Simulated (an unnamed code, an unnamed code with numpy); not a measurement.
# LiF: doping and the phonons, part 3 of 3

Aim: how do added electrons or holes change the phonons of LiF? The cell was relaxed beforehand at this level; its volume lies 5.1 % under that of the starting entry.

unnamed code; DFT LDA, scalar-relativistic, plane waves, PAW.

So far. Step 9 (Ground state, charge 0 e/cell): At this level the gap is 7.84 eV on the k-mesh of the self-consistent run, which can miss the band edges. The relaxed cell has a = 3.031, c = 4.655 Å (conventional setting).

## (14) Phonons, charge 0.16 e/cell

Input file input.yaml:

```yaml
crystal:
  lattice:
    - [3.0305173563, 0.0, 0.0]
    - [-1.5152586781, 2.6245050172, 0.0]
    - [0.0, 0.0, 4.6545876056]
  atoms:
    - { symbol: Li, position: [0.3333333333, 0.6666666667, 0.3841155421] }
    - { symbol: Li, position: [0.6666666667, 0.3333333333, 0.8841155421] }
    - { symbol: F, position: [0.3333333333, 0.6666666667, 0.9908824579] }
    - { symbol: F, position: [0.6666666667, 0.3333333333, 0.4908824579] }
total_charge: 0.16
kpoints:
  mp_grid: { grid: [12, 12, 8] }
hamiltonian:
  xc: lda
scf:
  occupations: { method: fermi_dirac, width: 0.026 }
  n_extra_bands: 10
output:
  eigenvalues: true
phonons:
  method: dfpt
```

Command:

```bash
$ dft run input.yaml --threads 4 --pin off --max-ram 8192MiB --backend cpu --events-out ev --progress --plain --runs-dir out
```

Numbers of over 12 decimals in the logs are rounded to 6 here.

The program printed:

```text
[...]
Crystal: 4 atoms, lattice volume = 37.021 Å³
Basis set: ecut = 420 eV, 711 PW (Γ), exchange–correlation on 48×48×64 points (8 copies of the dense FFT grid, shifted against one another)
Bands: 20, of which v1, the nominal top of the filled ones, is band 10 counted from 1 (9 counted from 0)
Symmetry: 12 space group operations
k-points: 320 of 1152 (irreducible under 2 space group operations, time reversal used)
[...]
k-point 1: bands = [... 6 lower, -1.4999, -1.1462, -1.1462, -1.0662, 7.3269, 11.2443, 15.3281, 17.7965, ... 6 higher]
  k-point 2: bands = [... 6 lower, -1.4589, -1.3516, -1.1882, -1.1882, 7.6811, 10.5498, 15.9164, 17.8180, ... 6 higher]
  k-point 319: bands = [... 6 lower, -2.1685, -2.1685, -1.3776, -1.3776, 10.8372, 10.8372, 13.9385, 13.9385, ... 6 higher]
[...]
ASR residual: 7.111e-6 → 0.000e0 eV/Å²; symmetrization residual: 1.499e-6 eV/Å²
  ASR residual per site (eV/Å²): 2.43e-6 2.43e-6 7.11e-6 7.11e-6
[...]
[key lines of the parts left out:]
SCF converged after 8 iterations
Free energy (F): -1997.056392 eV
Fermi energy:    -1.134424 eV
```

Run time: 19 s. Hardware: 4 threads of Arm Neoverse V2, shared host; peak memory 0.86 GiB.

## (15) Ground state, charge 0.4 e/cell

input.yaml: that of step 14 with these lines changed.

```diff
@@ -10,3 +10,3 @@
     - { symbol: F, position: [0.6666666667, 0.3333333333, 0.4908824579] }
-total_charge: 0.16
+total_charge: 0.4
 kpoints:
@@ -19,4 +19,5 @@
 output:
+  forces: true
+  stress: true
   eigenvalues: true
-phonons:
-  method: dfpt
+  populations: true
```

The program printed:

```text
[...]
Crystal: 4 atoms, lattice volume = 37.021 Å³
Basis set: ecut = 420 eV, 711 PW (Γ)
Bands: 20, of which v1, the nominal top of the filled ones, is band 10 counted from 1 (9 counted from 0)
Symmetry: 12 space group operations
[...]
k-points: 95 of 1152 (time reversal used)
[...]
k-point 2: bands = [... 6 lower, -1.7528, -1.6587, -1.4926, -1.4926, 7.7820, 10.5920, 16.0159, 17.9435, ... 6 higher]
  k-point 94: bands = [... 6 lower, -2.6638, -2.6638, -1.6477, -1.6477, 11.8776, 11.8776, 12.9054, 12.9054, ... 6 higher]
--- Löwdin populations: 4 sites ---
  site symbol       q [e]
     0     Li      2.1914
     1     Li      2.1914
     2      F      7.5620
     3      F      7.5620
  spilling = 0.004755 (of n_electrons = 19.600000)
[key lines of the parts left out:]
SCF converged after 7 iterations
Free energy (F): -1996.736881 eV
Fermi energy:    -1.519311 eV
P = ⅓ Tr σ = 12.2962 GPa (122.962 kbar)
```

Elapsed: 1.6 s, on 4 threads; peak memory 0.44 GiB.

## (16) Phonons, charge 0.4 e/cell

input.yaml: that of step 15 with these lines changed.

```diff
@@ -19,5 +19,4 @@
 output:
-  forces: true
-  stress: true
   eigenvalues: true
-  populations: true
+phonons:
+  method: dfpt
```

The program printed:

```text
[...]
Crystal: 4 atoms, lattice volume = 37.021 Å³
Basis set: ecut = 420 eV, 711 PW (Γ), exchange–correlation on 48×48×64 points (8 copies of the dense FFT grid, shifted against one another)
Bands: 20, of which v1, the nominal top of the filled ones, is band 10 counted from 1 (9 counted from 0)
Symmetry: 12 space group operations
k-points: 320 of 1152 (irreducible under 2 space group operations, time reversal used)
[...]
k-point 1: bands = [... 6 lower, -1.7922, -1.4523, -1.4523, -1.3905, 7.4402, 11.2743, 15.4291, 17.9241, ... 6 higher]
  k-point 2: bands = [... 6 lower, -1.7528, -1.6587, -1.4926, -1.4926, 7.7820, 10.5920, 16.0159, 17.9434, ... 6 higher]
  k-point 319: bands = [... 6 lower, -2.4298, -2.4298, -1.6814, -1.6814, 10.9210, 10.9210, 14.0222, 14.0222, ... 6 higher]
[...]
ASR residual: 2.086e-5 → 0.000e0 eV/Å²; symmetrization residual: 1.589e-6 eV/Å²
  ASR residual per site (eV/Å²): 8.84e-7 8.84e-7 2.09e-5 2.09e-5
[...]
[key lines of the parts left out:]
SCF converged after 9 iterations
Free energy (F): -1996.736882 eV
Fermi energy:    -1.519327 eV
```

The job ended after 19 s (4 threads; peak memory 0.86 GiB; 72 s of CPU time).

## (17) The series

This step: DFT LDA, scalar-relativistic, plane waves, PAW (unnamed code with numpy post-processing).

At the cell of the ground state; adiabatic phonons, no LO-TO term. Series, by row:

```csv
cell charge x on a uniform background (positive: holes) (e/cell),carriers (cm^-3),pressure change (GPa),gap between the band sets (eV),Fermi level - valence top (eV),largest force component (eV/Å),highest Γ mode (cm⁻¹),lowest optical Γ mode (cm⁻¹),lowest mode off Γ (cm⁻¹)
-0.4,1.08e22,-1.759,7.572,9.296,0.0154,525,148.8,-
-0.16,4.32e21,-0.747,7.722,8.744,0.0079,543,150.9,-
-0.04,1.08e21,-0.197,7.806,8.266,0.0021,552,152.2,-
0,0,-0.001,7.836,-,0,555,152.7,-
0.04,1.08e21,1.198,7.923,-0.0863,0.0219,551.5,145.8,-
0.16,4.32e21,4.856,8.167,-0.1712,0.0622,528,124.2,-
0.4,1.08e22,12.3,8.617,-0.2251,0.0858,508.7,89.3,-
```

The frequency by cell charge x on a uniform background (positive: holes):

```csv
cell charge x on a uniform background (positive: holes) (e/cell),highest Γ mode (cm⁻¹),lowest optical Γ mode (cm⁻¹)
-0.400,525,149
-0.160,543,151
-0.040,552,152
0.000,555,153
0.040,552,146
0.160,528,124
0.400,509,89.3
```

## (18) Summary of results

| Property | Result |
| --- | --- |
| cell charge x on a uniform background (positive: holes) (e/cell), first and last | -0.4 and 0.4 |
| pressure change (GPa), first and last | -1.759 and 12.30 |
| gap between the band sets (eV), first and last | 7.572 and 8.617 |
| Fermi level - valence top (eV), first and last | 9.296 and -0.2251 |
| largest force component (eV/Å), first and last | 0.0154 and 0.0858 |
| highest Γ mode (cm⁻¹), first and last | 525 and 508.7 |
| lowest optical Γ mode (cm⁻¹), first and last | 148.8 and 89.3 |

In words: With electrons at 1.1e22 cm⁻³ the highest zone-centre frequency falls by 5.4 %. With holes at 1.1e22 cm⁻³ the highest zone-centre frequency falls by 8.3 %. The highest zone-centre frequency goes from 555 to 509 cm⁻¹ at the last point. Frequencies are ranked by size, not followed by pattern, so where modes cross a single mode can soften far more than these figures show. In the members of the series only the zone centre was solved for the phonons. The ions stay at the places of the neutral crystal. The added charge is neutralised by a uniform background, so no dopant atoms are present, and the pressure of such a cell depends on that convention.

[Launcher and loader lines and one remark on files are left out of these logs.]

[Logs are printed without paths, hosts, clocks, repeated set-up lines and the standing remarks that a program may print on its own settings, such as how far it seeks lower states.]

[Hosts, paths, dates, database ids (printed as entryN), source tags and the programs' standing remarks are cut or masked in the printed files.]
